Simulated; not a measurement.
**CsI (Pm-3m): the cell at rest**

Aim: bring CsI (Pm-3m) to small forces and stress, as phonons need.

Calculated with an electronic-structure code; DFT PBEsol, scalar-relativistic, plane waves, PAW; PAW set soft_1.

## Step 1: Starting point

Symmetry: Pm-3m, No. 221, cubic system. The conventional cell has a = 4.567 Å, b = 4.567 Å, c = 4.567 Å, α = 90.00°, β = 90.00°, γ = 90.00°. Nearest to Cs lie 8 I at 3.95 Å. Nearest to I lie 8 Cs at 3.95 Å. Farther neighbours and most contacts between anions are not listed.

Coordinates:

```cif
data_structure
_symmetry_space_group_name_H-M 'P 1'
_symmetry_Int_Tables_number 1
_cell_length_a 4.5667
_cell_length_b 4.5667
_cell_length_c 4.5667
_cell_angle_alpha 90.000
_cell_angle_beta 90.000
_cell_angle_gamma 90.000
_cell_volume 95.24
loop_
_atom_site_label
_atom_site_type_symbol
_atom_site_fract_x
_atom_site_fract_y
_atom_site_fract_z
_atom_site_occupancy
Cs1 Cs 0.00000 0.00000 0.00000 1
I2 I 0.50000 0.50000 0.50000 1
```

## Step 2: A coarse first look

A quick single point on a coarse mesh tells whether the cell has a gap and how far it is from rest, which sets the k mesh and smearing that follow.

input.yaml reads:

```yaml
crystal:
  lattice:
    - [4.5667, 0.0, 0.0]
    - [0.0, 4.5667, 0.0]
    - [0.0, 0.0, 4.5667]
  atoms:
    - { symbol: Cs, position: [0.0, 0.0, 0.0] }
    - { symbol: I, position: [0.5, 0.5, 0.5] }
kpoints:
  mp_grid: { grid: [4, 4, 4] }
hamiltonian:
  xc: pbesol
  pseudopotentials: { kind: paw, paw: { folder: soft_1 }, xc_functional: pbe }
scf:
  occupations: { method: gaussian, width: 0.1 }
output:
  forces: true
  stress: true
  eigenvalues: true
```

On the command line:

```bash
dft run input.yaml --threads 4 --pin off --max-ram 10240MiB --backend cpu --events-out ev --progress --plain --runs-dir out
```

Numbers of over 12 decimals in the logs are rounded to 6 here.

Output:

```text
Engine: dft, aarch64-unknown-linux-gnu
Pseudopotentials: kind: paw
Pseudopotential: Cs, paw, valence charge 9, recommended cutoff 420 eV (normal), soft_1/Cs.paw
Pseudopotential: I, paw, valence charge 17, recommended cutoff 420 eV (normal), soft_1/I.paw
Functional definition: PBEsol
  exchange = pbesol_x
  correlation = pbesol_c
Crystal: 2 atoms, lattice volume = 95.237 Å³
[...]
P = ⅓ Tr σ = -0.4371 GPa (-4.371 kbar)
--- Band table (eV; the first three rows and the last of 10) ---
  k-point 0: bands = [... 9 lower, -3.1086, 3.8327, 3.8327, 3.8327, 7.6334, 8.0173, 8.0173, 11.6855]
  k-point 1: bands = [... 9 lower, -3.0760, 2.9585, 3.7572, 3.7572, 8.3832, 8.7726, 9.2778, 11.5470]
  k-point 2: bands = [... 9 lower, -3.0426, 2.3284, 3.6782, 3.6782, 9.0485, 10.2702, 10.5486, 10.5709]
  k-point 9: bands = [... 9 lower, -3.3667, 2.5938, 2.5938, 2.5938, 10.9883, 10.9883, 10.9883, 11.7439]
[key lines of the parts left out:]
SCF converged after 7 iterations
Free energy (F): -13021.392635 eV
Fermi energy:    5.778272 eV
```

Wall time 0.6 s (4 threads of Arm Neoverse V1, shared host); peak memory 0.34 GiB.

A gap read on the k-mesh alone can miss the band edges.

Numbers from this step:

| Property | Result |
| --- | --- |
| pressure | -0.4371 GPa |
| gap on the k-mesh | 3.713 eV |
| volume per atom | 47.62 Å³ |
| direct gap on mesh | 3.801 eV |

The coarse mesh shows a gap of 3.71 eV and a pressure of -0.4 GPa.

## Step 3: Relaxation

The cell and atoms are relaxed, since residual forces and stress would shift the frequencies.

input.yaml, the sections that differ from step 2:

```yaml
kpoints:
  mp_grid: { grid: [6, 6, 6] }
scf:
  occupations: { method: gaussian, width: 0.02 }
relax:
  adjacent_minimum: "off"
  f_tol: 0.005
  max_steps: 80
  cell: { stress_tol: 0.05 }
# crystal, hamiltonian, output: as in step 2
```

Output:

```text
[...]
Crystal: 2 atoms, lattice volume = 95.237 Å³
Basis set: ecut = 420 eV, 1863 PW (Γ), exchange–correlation on 64×64×64 points (8 copies of the dense FFT grid, shifted against one another)
Bands: 17, of which v1, the nominal top of the filled ones, is band 13 counted from 1 (12 counted from 0)
Symmetry: 48 space group operations
[...]
k-points: 20 of 216
[...]
SCF iter   1: F=—  HF=-13022.601191 eV  |F-HF|=—  |Δ(HF+E_count)|=         —  Δρ=3.65e-2  dr2=3.15e0  ethr=3.10e-3  ⟨swp⟩=6.8  Hψ=2058  notcnv=0
[...]
SCF iter   7: F=-13021.395553 eV  HF=-13021.395552 eV  |F-HF|=5.55e-8  |Δ(HF+E_count)|=   1.49e-6  Δρ=5.43e-6  dr2=3.33e-8  ethr=3.85e-10  ⟨swp⟩=8.1  Hψ=2055  notcnv=0
SCF 1 converged in 7 iterations: F = -13021.395553 eV  dr2 = 3.33e-8
[...]
relax step   1: F+E_penalty+E_count = -13021.39555254 eV  Δ(F+E_penalty+E_count) = +0.000e0 eV  max|allowed force component| = 1.328e-29 eV/Å  Δτ_max = 0.0000 Å  P = -0.455 GPa  Ω = 95.237 Å³  (7 SCF iters, dr2 threshold 1.00e-7 eV, accepted)
Crystal: 2 atoms, lattice volume = 94.019 Å³
Basis set: ecut = 420 eV, 1839 PW (Γ), exchange–correlation on 64×64×64 points (8 copies of the dense FFT grid, shifted against one another)
[...]
iter 1 solved again at ethr=8.40e-7 eV; its pass at ethr=3.10e-3 eV (dr2=2.18e-4 eV) is discarded
SCF iter   1: F=—  HF=-13021.398694 eV  |F-HF|=—  |Δ(HF+E_count)|=         —  Δρ=3.63e-4  dr2=3.67e-4  ethr=8.40e-7  ⟨swp⟩=3.0  Hψ=2523  notcnv=0
eigensolver tolerance schedule calibrated: the retry pair's looser diagonalisation under-reported the residual by θ = 0.41 (0.11/decade); ethr = c·dr2/N_el runs at the constant in force after the calibration composes with the one it found (an armed cap, an earlier calibration), c = 7.7e-2
[...]
SCF iter   2: F=—  HF=-13021.398571 eV  |F-HF|=—  |Δ(HF+E_count)|=   1.23e-4  Δρ=1.51e-4  dr2=5.99e-5  ethr=8.40e-7  ⟨swp⟩=2.0  Hψ=452  notcnv=0
[...]
SCF iter   5: F=-13021.398545 eV  HF=-13021.398545 eV  |F-HF|=8.17e-9  |Δ(HF+E_count)|=   1.46e-8  Δρ=2.05e-6  dr2=4.35e-9  ethr=5.96e-10  ⟨swp⟩=6.5  Hψ=1573  notcnv=0
SCF 2 converged in 5 iterations: F = -13021.398545 eV  dr2 = 4.35e-9
relax step   2: F+E_penalty+E_count = -13021.39854523 eV  Δ(F+E_penalty+E_count) = -2.993e-3 eV  max|allowed force component| = 3.287e-30 eV/Å  Δτ_max = 0.0000 Å  P = -0.317 GPa  Ω = 94.019 Å³  energy of the carried Pulay correction = +5.002e-5 eV  (5 SCF iters, dr2 threshold 2.00e-7 eV, accepted)
Crystal: 2 atoms, lattice volume = 91.325 Å³
Basis set: ecut = 420 eV, 1791 PW (Γ), exchange–correlation on 64×64×64 points (8 copies of the dense FFT grid, shifted against one another)
[...]
SCF iter   5: F=-13021.401150 eV  HF=-13021.401150 eV  |F-HF|=3.83e-8  |Δ(HF+E_count)|=   1.22e-7  Δρ=5.47e-6  dr2=2.75e-8  ethr=7.69e-10  ⟨swp⟩=5.0  Hψ=1907  notcnv=0
SCF 3 converged in 5 iterations: F = -13021.401150 eV  dr2 = 2.75e-8
relax step   3: F+E_penalty+E_count = -13021.40114986 eV  Δ(F+E_penalty+E_count) = -2.605e-3 eV  max|allowed force component| = 7.396e-31 eV/Å  Δτ_max = 0.0000 Å  P = +0.032 GPa  Ω = 91.325 Å³  energy of the carried Pulay correction = +1.629e-4 eV  (5 SCF iters, dr2 threshold 2.00e-7 eV, accepted)
[...]
SCF iter   1: F=—  HF=-13021.400962 eV  |F-HF|=—  |Δ(HF+E_count)|=         —  Δρ=2.42e-5  dr2=1.14e-7  ethr=1.06e-6  ⟨swp⟩=3.1  Hψ=2892  notcnv=0
eigensolver tolerance schedule: the retry pair's looser diagonalisation over-reported the residual by 2415.78 of it (diagonalisation noise at 4.74 of the residual, at the tolerance the schedule requests for it); recorded, not acted on — ethr = c·dr2/N_el stays at c = 1.0e-1
[...]
SCF iter   2: F=—  HF=-13021.400971 eV  |F-HF|=—  |Δ(HF+E_count)|=   8.86e-6  Δρ=1.22e-5  dr2=3.30e-8  ethr=4.38e-10  ⟨swp⟩=3.0  Hψ=698  notcnv=0
[...]
SCF iter   5: F=-13021.400971 eV  HF=-13021.400971 eV  |F-HF|=3.64e-12  |Δ(HF+E_count)|=  2.86e-10  Δρ=9.61e-8  dr2=6.76e-12  ethr=1.00e-12  ⟨swp⟩=5.7  Hψ=1903  notcnv=0
SCF 4 converged in 5 iterations: F = -13021.400971 eV  dr2 = 6.76e-12
relax step   4: F+E_penalty+E_count = -13021.40097085 eV  Δ(F+E_penalty+E_count) = +1.790e-4 eV  max|allowed force component| = 3.780e-31 eV/Å  Δτ_max = 0.0000 Å  P = +0.033 GPa  Ω = 91.325 Å³  stress off target by 3.27e-2 GPa  SCF on the basis re-selected at this cell (its energy is not comparable with the rows above)  (5 SCF iters)
basis re-selected at this cell: Δ(F+E_penalty+E_count) = +1.790e-4 eV, ΔP = +0.001 GPa vs the last step (what re-selecting the basis moved, of the pressure what is left beyond the Pulay correction that the steps carried, after the strain that the cell walked since its last selection, with what the two solves' SCF thresholds leave and, on support functions, any second-order correction that the steps lacked; it is no m [...]
SCF converged after 5 iterations
Free energy (F): -13021.400971 eV
[...]
Internal energy: -13021.400971 eV  (E = F + TS)
E sigma→0 (E₀):  -13021.400971 eV
Fermi energy:    6.235185 eV
[...]
--- Stress (GPa, compression-positive) ---
        0.032738      -0.000000      -0.000000
        0.000000       0.032738       0.000000
       -0.000000       0.000000       0.032738
  P = ⅓ Tr σ = 0.0327 GPa (0.327 kbar)
--- Band table (eV; the first three rows and the last of 20) ---
  k-point 0: bands = [... 9 lower, -2.6608, 4.2298, 4.2298, 4.2298, 8.1619, 8.3371, 8.3371, 12.1667]
  k-point 1: bands = [... 9 lower, -2.6415, 3.7061, 4.1846, 4.1846, 8.5089, 8.7358, 9.0339, 12.0569]
  k-point 2: bands = [... 9 lower, -2.6023, 2.9315, 4.0911, 4.0911, 8.9870, 9.9542, 10.4381, 11.6889]
  k-point 19: bands = [... 9 lower, -2.9500, 2.8750, 2.8750, 2.8750, 11.5169, 11.5169, 11.5169, 12.3352]
--- Relaxed structure (3 steps of the walk, 3 accepted, 1 SCFs on fresh bases) ---
  F+E_penalty+E_count = -13021.40097085 eV   max|allowed force component| = 3.780e-31 eV/Å   (the final SCF, on the basis selected at the relaxed cell)
  cell:  # Å, volume = 91.3254 Å³
    - [4.503296, 0, 0]
    - [0, 4.503296, 0.0]
    - [0, 0.0, 4.503296]
  atoms:
    - { symbol: Cs, position: [0, 0, 0] }
    - { symbol: I, position: [0.5, 0.5, 0.5] }
```

Elapsed: 2.8 s, on 4 threads; peak memory 0.39 GiB; 9.7 s of CPU time.

Relaxation path:

```
step  energy less that of the first step (eV)  largest force component (eV/Å)  pressure (GPa)  volume (Å³)
   1                                   0.0000                          0.0000           -0.45        95.24
   2                                  -0.0030                          0.0000           -0.32        94.02
   3                                  -0.0056                          0.0000            0.03        91.33
  4*                                  -0.0054                          0.0000            0.03        91.33
```

Relaxation steps marked * repeat the geometry before them on a plane-wave basis chosen anew for their cell, so energy and pressure can jump there.

The run keeps the 48 symmetry operations that it works with, so distortions that break them were not tested.

```
conventional cell, symmetrised  before  after  change
                         a (Å)   4.567  4.503  -1.4 %
                         b (Å)   4.567  4.503  -1.4 %
                         c (Å)   4.567  4.503  -1.4 %
              volume (Å³/atom)   47.62  45.66  -4.1 %
```

Final coordinates:

```
Cs I
1.0
     4.50330    0.00000    0.00000
     0.00000    4.50330    0.00000
     0.00000    0.00000    4.50330
Cs I
1 1
Direct
  0.00000 0.00000 0.00000
  0.50000 0.50000 0.50000
```

This step gave:

```yaml
pressure: 0.03274 GPa
gap_on_the_k_mesh: 3.854 eV
volume_per_atom: 45.66 Å³
direct_gap_on_mesh: 3.932 eV
```

In this step the volume went from 47.62 to 45.66 Å³/atom.

## Step 4: Relaxing to small forces for the phonons

Phonons need a cell at rest on their own settings, so the relaxation is repeated with tight tolerances on forces and stress, using the mesh and the filling of the phonon run that follows.

input.yaml, the sections that differ from step 3:

```yaml
crystal:
  lattice:
    - [4.5032961157, 0.0, 0.0]
    - [0.0, 4.5032961157, 0.0]
    - [0.0, 0.0, 4.5032961157]
  atoms:
    - { symbol: Cs, position: [0.0, 0.0, 0.0] }
    - { symbol: I, position: [0.5, 0.5, 0.5] }
kpoints:
  mp_grid: { grid: [8, 8, 8] }
scf:
  occupations: { method: fixed }
relax:
  adjacent_minimum: "off"
  f_tol: 0.001
  max_steps: 60
  cell: { stress_tol: 0.01 }
# hamiltonian, output: as in step 3
```

Output:

```text
[...]
Crystal: 2 atoms, lattice volume = 91.325 Å³
Basis set: ecut = 420 eV, 1791 PW (Γ), exchange–correlation on 64×64×64 points (8 copies of the dense FFT grid, shifted against one another)
Bands: 17, of which v1, the nominal top of the filled ones, is band 13 counted from 1 (12 counted from 0)
[... 1 set-up line as in the run before ...]
[...]
k-points: 35 of 512
[...]
k-point 2: bands = [... 9 lower, -2.6490, 3.2686, 4.1151, 4.1151, 8.6965, 9.2670, 9.7062, 11.9981]
  k-point 34: bands = [... 9 lower, -2.9747, 2.8578, 2.8578, 2.8578, 11.4849, 11.4849, 11.4849, 12.2995]
--- Relaxed structure (3 steps of the walk, 3 accepted, 1 SCFs on fresh bases) ---
[...]
cell:  # Å, volume = 91.5513 Å³
    - [4.507006, 0, 0]
    - [0, 4.507006, 0]
    - [0, 0, 4.507006]
  atoms:
    - { symbol: Cs, position: [0, 0, 0] }
    - { symbol: I, position: [0.5, 0.5, 0.5] }
[key lines of the parts left out:]
SCF converged after 5 iterations
Free energy (F): -13021.401100 eV
Fermi energy:    4.284588 eV
P = ⅓ Tr σ = -0.0000 GPa (-0.000 kbar)
```

The job ended after 3.9 s (4 threads; peak memory 0.41 GiB).

Little changed from the start: no atom moved by 0.005 Å and no cell edge by 0.1 %.

This step gave:

```yaml
pressure: -4.94e-5 GPa
gap_on_the_k_mesh: 3.845 eV
volume_per_atom: 45.78 Å³
direct_gap_on_mesh: 3.924 eV
```

The forces vanish by symmetry and the pressure is 0.000 GPa, within the tolerances set. The cell now holds 45.78 Å³/atom.

## Step 5: Outcome

```json
{
  "space group after relaxation (within 0.01 Å)": "Pm-3m",
  "lattice constant a": "4.507 Å",
  "lattice constant b": "4.507 Å",
  "lattice constant c": "4.507 Å",
  "volume per atom": "45.8 Å³",
  "gap on the k-mesh": "3.85 eV"
}
```

The forces vanish by symmetry and the pressure is 0.000 GPa, within the tolerances set. The cell now holds 45.78 Å³/atom. The relaxation keeps the symmetry of its start, so it says nothing on stability against lower symmetry. Spin-orbit coupling is left out, which can matter for the heavy elements here. The PAW files were made for PBE and serve the other functionals too.

[Logs are printed without paths, hosts, clocks, repeated set-up lines and the standing remarks that a program may print on its own settings, such as how far it seeks lower states.]

[Hosts, paths, dates, database ids (printed as entryN), source tags and the programs' standing remarks are cut or masked in the printed files.]
